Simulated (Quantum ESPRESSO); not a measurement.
# Bands by layer and vacuum level of monolayer T-CdBr2, part 2 of 4

Aim: the bands that angle-resolved photoemission would see on monolayer T-CdBr2, and the vacuum level. Spin–orbit coupling is left out of the bands unless a step names it.

Quantum ESPRESSO 7.5; DFT, PBEsol, plane waves, ultrasoft GBRV pseudopotentials, scalar-relativistic.

So far, gap on the k-mesh (eV): step 2 (the crystal that the slab is cut from) 2.72.

**3. Relaxing the atoms**

System of this step: CdBr2. The cell holds 3 atoms: 2 Br and 1 Cd. Its edges and angles: a = 3.950 Å, b = 3.950 Å, c = 18.112 Å, α = 90.0°, β = 90.0°, γ = 120.0°. It derives from CdBr2. How the cell was made: sheets cut from a layered crystal; 1 sheet. Regions: L1, 1 atom (1 Br); L2, 1 atom (1 Cd); L3, 1 atom (1 Br). Vacuum lies along c.

The cut or typed positions aren't at rest, and spectra shift with geometry, so the relaxation comes first. A dispersion term is on.

Input file relax.in:

```
&control
  calculation = 'relax'
  prefix = 'pes'
  outdir = './tmp'
  pseudo_dir = './pp'
  tprnfor = .true.
  nstep = 45
  forc_conv_thr = 0.00117
/
&system
  ibrav = 0
  nat = 3
  ntyp = 2
  ecutwfc = 40.0
  ecutrho = 200.0
  occupations = 'smearing'
  nbnd = 21
  smearing = 'fd'
  degauss = 0.00147
  vdw_corr = 'dft-d3'
  dftd3_version = 4
/
&electrons
  conv_thr = 1.8e-08
  mixing_beta = 0.3
  electron_maxstep = 120
  mixing_mode = 'local-TF'
/
&ions
/
ATOMIC_SPECIES
Br 79.9040 br_pbesol_v1.4.uspp.F.UPF
Cd 112.4140 cd_pbesol_v1.uspp.F.UPF
CELL_PARAMETERS angstrom
 3.950000000 0.000000000 0.000000000
 -1.975000000 3.420800345 0.000000000
 0.000000000 0.000000000 18.111666667
ATOMIC_POSITIONS crystal
Br 0.333333333 0.666666667 0.585902273
Cd 0.666666667 0.333333333 0.500000000
Br 0.000000000 0.000000000 0.414097727
K_POINTS automatic
6 6 1 0 0 0
```

Run with:

```
$ OMP_NUM_THREADS=1 mpirun -n 4 pw.x -nk 4 -in relax.in > relax.out
```

Log:

```text
[banner, memory and clock lines left out]
Program PWSCF v.7.5 starts

          URL

     Message from routine setup:
     using ibrav=0 with symmetry is DISCOURAGED, use correct ibrav instead

     G-vector sticks info

     bravais-lattice index     =            0
     lattice parameter (alat)  =       7.4644  a.u.
     unit-cell volume          =    1651.5048 (a.u.)^3
     number of atoms/cell      =            3
     number of atomic types    =            2
     number of electrons       =        26.00
     number of Kohn-Sham states=           21
     kinetic-energy cutoff     =      40.0000  Ry
     charge density cutoff     =     200.0000  Ry
     scf convergence threshold =      1.8E-08
     mixing beta               =       0.3000
     number of iterations used =            8  local-TF  mixing
     energy convergence thresh.=      1.0E-04
     force convergence thresh. =      1.2E-03
     Exchange-correlation= SLA  PW   PSX  PSC
                           (   1   4  10   8   0   0   0)
     nstep                     =           45

     celldm(1)=   7.464418  celldm(2)=   0.000000  celldm(3)=   0.000000
     celldm(4)=   0.000000  celldm(5)=   0.000000  celldm(6)=   0.000000

     crystal axes: (cart. coord. in units of alat)
               a(1) = (   1.000000   0.000000   0.000000 )
               a(2) = (  -0.500000   0.866025   0.000000 )
               a(3) = (   0.000000   0.000000   4.585232 )

     reciprocal axes: (cart. coord. in units 2 pi/alat)
               b(1) = (  1.000000  0.577350 -0.000000 )
               b(2) = (  0.000000  1.154701  0.000000 )
               b(3) = (  0.000000 -0.000000  0.218091 )

     PseudoPot. # 1 for Br read from file:
     ./pp/br_pbesol_v1.4.uspp.F.UPF
     Pseudo is Ultrasoft + core correction, Zval =  7.0
     Generated by new atomic code, or converted to UPF format
     Using radial grid of  879 points,  6 beta functions with:
                l(1) =   0
                l(2) =   0
                l(3) =   1
                l(4) =   1
                l(5) =   2
                l(6) =   2
     Q(r) pseudized with  8 coefficients,  rinner =    1.200   1.200   1.200
                                                       1.200   1.200

     PseudoPot. # 2 for Cd read from file:
     ./pp/cd_pbesol_v1.uspp.F.UPF
     Pseudo is Ultrasoft + core correction, Zval = 12.0
     Generated by new atomic code, or converted to UPF format
     Using radial grid of  889 points,  6 beta functions with:
                l(1) =   0
                l(2) =   0
                l(3) =   1
                l(4) =   1
                l(5) =   2
                l(6) =   2
     Q(r) pseudized with  6 coefficients,  rinner =    1.000   1.000   1.000
                                                       1.000   1.000

     atomic species   valence    mass     pseudopotential
     Br                7.00    79.90400     Br( 1.00)
     Cd               12.00   112.41400     Cd( 1.00)

     12 Sym. Ops., with inversion, found ( 6 have fractional translation)

   Cartesian axes

     site n.     atom                  positions (alat units)
         1        Br     tau(   1) = (  -0.0000000   0.5773503   2.6864979  )
         2        Cd     tau(   2) = (   0.5000000   0.2886751   2.2926160  )
         3        Br     tau(   3) = (   0.0000000   0.0000000   1.8987342  )

     DFT-D3 Dispersion Correction (3-body terms):
       Reference C6 values for interpolation:

         atom   Coordination number   C6
         Br         0.000           334.26
         Br         0.997           338.48
         Cd         0.000           936.38
         Cd         1.954           526.90

       Values used:

         atom   Coordination number  R0_AB[au]  C6      C8
         Br         2.995            3.181    338.47  21401.43
         Cd         5.866            3.271    526.90  49267.81
         Br         2.995            3.181    338.47  21401.43

         Molecular C6 ( Ry / a.u.^6 ) =      3557.67

     number of k points=     7  Fermi-Dirac smearing, width (Ry)=  0.0015
                       cart. coord. in units 2pi/alat
        k(    1) = (   0.0000000   0.0000000   0.0000000), wk =   0.0555556
        k(    2) = (   0.0000000   0.1924501   0.0000000), wk =   0.3333333
        k(    3) = (   0.0000000   0.3849002   0.0000000), wk =   0.3333333
        k(    4) = (   0.0000000  -0.5773503   0.0000000), wk =   0.1666667
        k(    5) = (   0.1666667   0.2886751   0.0000000), wk =   0.3333333
        k(    6) = (   0.1666667   0.4811252   0.0000000), wk =   0.6666667
        k(    7) = (   0.3333333   0.5773503   0.0000000), wk =   0.1111111

     Dense  grid:    78791 G-vectors     FFT dimensions: (  36,  36, 160)

     Smooth grid:    56333 G-vectors     FFT dimensions: (  36,  36, 144)

     Initial potential from superposition of free atoms

     starting charge      25.4999, renormalised to      26.0000

     negative rho (up, down):  2.134E-02 0.000E+00
     Starting wfcs are   17 randomized atomic wfcs +    4 random wfcs

     per-process dynamical memory:    63.5 Mb

     Self-consistent Calculation

     iteration #  1     ecut=    40.00 Ry     beta= 0.30
     Davidson diagonalization with overlap
     ethr =  1.00E-02,  avg # of iterations =  9.9

     Threshold (ethr) on eigenvalues was too large:
     Diagonalizing with lowered threshold

     Davidson diagonalization with overlap
     ethr =  9.17E-05,  avg # of iterations = 12.3

     negative rho (up, down):  2.085E-02 0.000E+00

     total energy              =    -195.73501750 Ry
     estimated scf accuracy    <       0.02750417 Ry

     iteration #  2     ecut=    40.00 Ry     beta= 0.30
     Davidson diagonalization with overlap
     ethr =  1.06E-04,  avg # of iterations =  1.0

     negative rho (up, down):  2.010E-02 0.000E+00

     total energy              =    -195.72682813 Ry
     estimated scf accuracy    <       0.01782420 Ry

     iteration #  3     ecut=    40.00 Ry     beta= 0.30
     Davidson diagonalization with overlap
     ethr =  6.86E-05,  avg # of iterations =  2.0

     negative rho (up, down):  2.083E-02 0.000E+00

     total energy              =    -195.72963983 Ry
     estimated scf accuracy    <       0.00044490 Ry

     iteration #  4     ecut=    40.00 Ry     beta= 0.30
     Davidson diagonalization with overlap
     ethr =  1.71E-06,  avg # of iterations = 13.3

     negative rho (up, down):  2.091E-02 0.000E+00

     total energy              =    -195.73001039 Ry
     estimated scf accuracy    <       0.00013432 Ry

     iteration #  5     ecut=    40.00 Ry     beta= 0.30
[...]
3.7176   3.9620   4.9181   5.0832   5.5782

          k = 0.0000 0.3849 0.0000 (  7073 PWs)   bands (ev):

[...]
k = 0.0000-0.5774 0.0000 (  7034 PWs)   bands (ev):

[...]
k = 0.1667 0.2887 0.0000 (  7055 PWs)   bands (ev):

[...]
k = 0.1667 0.4811 0.0000 (  7034 PWs)   bands (ev):

[...]
k = 0.3333 0.5774 0.0000 (  7008 PWs)   bands (ev):

[...]
5.7035   5.8940   6.3077   6.3077   6.4663

     the Fermi energy is    -2.3759 ev

!    total energy              =    -195.73004502 Ry
     estimated scf accuracy    <          8.4E-11 Ry
     smearing contrib. (-TS)   =       0.00000000 Ry
     internal energy E=F+TS    =    -195.73004502 Ry

     The total energy is F=E-TS. E is the sum of the following terms:
     one-electron contribution =    -611.68310677 Ry
     hartree contribution      =     315.81436870 Ry
     xc contribution           =     -78.42987118 Ry
     ewald contribution        =     178.60400211 Ry
     DFT-D3 Dispersion         =      -0.03543787 Ry

     convergence has been achieved in   5 iterations

[...]
Forces acting on atoms (cartesian axes, Ry/au):

     atom    1 type  1   force =     0.00000000    0.00000000    0.00124637
     atom    2 type  2   force =     0.00000000    0.00000000    0.00000000
     atom    3 type  1   force =     0.00000000   -0.00000000   -0.00124637

     Total force =     0.001763     Total SCF correction =     0.000010
     Energy error            =      4.8E-06 Ry
     Gradient error          =      1.2E-03 Ry/Bohr

     number of scf cycles    =   3
     number of bfgs steps    =   2

     energy             old  =    -195.7300402584 Ry
     energy             new  =    -195.7300450152 Ry

     CASE: energy            _new < energy            _old

     new trust radius        =       0.0026296581 bohr
     new conv_thr            =       0.0000000002 Ry

ATOMIC_POSITIONS (crystal)
Br               0.3333333330        0.6666666670        0.5860768911
Cd               0.6666666670        0.3333333330        0.5000000000
Br               0.0000000000        0.0000000000        0.4139231089

     XML data file
     NEW-OLD atomic charge density approx. for the potential

[...]
per-process dynamical memory:    67.6 Mb

     Self-consistent Calculation

     iteration #  1     ecut=    40.00 Ry     beta= 0.30
     Davidson diagonalization with overlap
     ethr =  1.00E-06,  avg # of iterations =  2.6

     Threshold (ethr) on eigenvalues was too large:
     Diagonalizing with lowered threshold

     Davidson diagonalization with overlap
     ethr =  4.08E-08,  avg # of iterations =  5.1

     negative rho (up, down):  2.122E-02 0.000E+00

     total energy              =    -195.73005062 Ry
     estimated scf accuracy    <       0.00000011 Ry

     iteration #  2     ecut=    40.00 Ry     beta= 0.30
     Davidson diagonalization with overlap
     ethr =  4.14E-10,  avg # of iterations =  6.7

     negative rho (up, down):  2.122E-02 0.000E+00

     total energy              =    -195.73005076 Ry
     estimated scf accuracy    <       0.00000010 Ry

     iteration #  3     ecut=    40.00 Ry     beta= 0.30
     Davidson diagonalization with overlap
     ethr =  3.83E-10,  avg # of iterations =  1.0

     negative rho (up, down):  2.122E-02 0.000E+00

     total energy              =    -195.73005073 Ry
     estimated scf accuracy    <       0.00000007 Ry

     iteration #  4     ecut=    40.00 Ry     beta= 0.30
     Davidson diagonalization with overlap
     ethr =  2.63E-10,  avg # of iterations =  2.0

     negative rho (up, down):  2.122E-02 0.000E+00

     total energy              =    -195.73005074 Ry
     estimated scf accuracy    <          3.0E-09 Ry

     iteration #  5     ecut=    40.00 Ry     beta= 0.30
     Davidson diagonalization with overlap
     ethr =  1.17E-11,  avg # of iterations =  6.3

     negative rho (up, down):  2.122E-02 0.000E+00

     total energy              =    -195.73005074 Ry
     estimated scf accuracy    <          5.5E-10 Ry

     iteration #  6     ecut=    40.00 Ry     beta= 0.30
     Davidson diagonalization with overlap
     ethr =  2.12E-12,  avg # of iterations =  3.1

     negative rho (up, down):  2.122E-02 0.000E+00

     total energy              =    -195.73005073 Ry
     estimated scf accuracy    <          4.1E-10 Ry

     iteration #  7     ecut=    40.00 Ry     beta= 0.30
     Davidson diagonalization with overlap
     ethr =  1.58E-12,  avg # of iterations =  2.9

     negative rho (up, down):  2.122E-02 0.000E+00

     End of self-consistent calculation

          k = 0.0000 0.0000 0.0000 (  7083 PWs)   bands (ev):

[...]
3.4374   4.3552   4.6989   4.6989   5.4236

          k = 0.0000 0.1925 0.0000 (  7109 PWs)   bands (ev):

[...]
3.7183   3.9621   4.9181   5.0837   5.5795

          k = 0.0000 0.3849 0.0000 (  7073 PWs)   bands (ev):

[...]
4.4740   5.0535   5.2858   5.3517   5.5917

          k = 0.0000-0.5774 0.0000 (  7034 PWs)   bands (ev):

   -16.7247 -16.7098 -10.2773 -10.2310 -10.0524  -9.9124  -9.8785  -7.0824
    -6.3631  -4.9445  -4.8755  -3.7643  -3.5769   0.3442   2.5782   4.5718
     4.6216   5.2759   6.1298   6.1543   6.3991

          k = 0.1667 0.2887 0.0000 (  7055 PWs)   bands (ev):

   -16.9543 -16.7093 -10.2769 -10.2003 -10.0830 -10.0524  -9.9870  -6.8021
    -5.3099  -5.1018  -4.3469  -3.9093  -3.7606   1.0032   3.3426   3.5935
     4.3210   4.3957   5.1783   5.3246   5.6935

          k = 0.1667 0.4811 0.0000 (  7034 PWs)   bands (ev):

   -16.7524 -16.6836 -10.2419 -10.1662 -10.0476  -9.9784  -9.9303  -7.0033
    -6.0514  -5.3076  -4.9132  -3.9613  -3.7196   0.8174   3.3193   4.2926
     5.0475   5.1198   5.6366   6.0507   6.3312

          k = 0.3333 0.5774 0.0000 (  7008 PWs)   bands (ev):

   -16.6791 -16.6791 -10.1398 -10.1398 -10.0148 -10.0148  -9.9822  -6.9872
    -5.7421  -5.7421  -5.4375  -3.9104  -3.9104   1.0206   3.9852   3.9852
     5.7028   5.8962   6.3089   6.3089   6.4639

     the Fermi energy is    -2.3764 ev

!    total energy              =    -195.73005074 Ry
     estimated scf accuracy    <          1.2E-10 Ry
     smearing contrib. (-TS)   =       0.00000000 Ry
     internal energy E=F+TS    =    -195.73005074 Ry

     The total energy is F=E-TS. E is the sum of the following terms:
     one-electron contribution =    -611.44001595 Ry
     hartree contribution      =     315.69267711 Ry
     xc contribution           =     -78.42886796 Ry
     ewald contribution        =     178.48158618 Ry
     DFT-D3 Dispersion         =      -0.03543011 Ry

     convergence has been achieved in   7 iterations

     negative rho (up, down):  2.122E-02 0.000E+00

     Forces acting on atoms (cartesian axes, Ry/au):

     atom    1 type  1   force =    -0.00000000    0.00000000    0.00092465
     atom    2 type  2   force =     0.00000000    0.00000000    0.00000000
     atom    3 type  1   force =    -0.00000000   -0.00000000   -0.00092465

     Total force =     0.001308     Total SCF correction =     0.000027
     Energy error            =      5.7E-06 Ry
     Gradient error          =      9.2E-04 Ry/Bohr

     bfgs converged in   4 scf cycles and   3 bfgs steps
     (criteria: energy <  1.0E-04 Ry, force <  1.2E-03 Ry/Bohr)

     End of BFGS Geometry Optimization

     Final energy             =    -195.7300507369 Ry

     File ./tmp/pes.bfgs deleted, as requested
Begin final coordinates

ATOMIC_POSITIONS (crystal)
Br               0.3333333330        0.6666666670        0.5860768911
Cd               0.6666666670        0.3333333330        0.5000000000
Br               0.0000000000        0.0000000000        0.4139231089
End final coordinates

     XML data file, charge density, pseudopotentials, collected wavefunctions

                                        0.00s GPU  (     378 calls)
```

Wall time 2.1 min (4 MPI ranks of Intel Xeon at 2.50GHz (Skylake/Cascade Lake), shared host); 8.2 min of CPU time.

No atom moved by 0.005 Å in the relaxation.

Numbers from this step:

| Property | Result |
| --- | --- |
| free energy | -2663.0430 eV |
| Fermi energy | -2.376 eV |
| gap on the k-mesh | 3.321 eV |

(Continued in part 3 of 4.)

[Logs are printed without paths, hosts, clocks, repeated set-up lines and the standing remarks that a program may print on its own settings, such as how far it seeks lower states.]

[Hosts, paths, dates, database ids (printed as entryN), source tags and the programs' standing remarks are cut or masked in the printed files.]

[Maps of the electrostatic potential energy from the unnamed code leave out the sawtooth potential of an applied field or a dipole correction, so their vacuum need not be flat; work functions include it.]
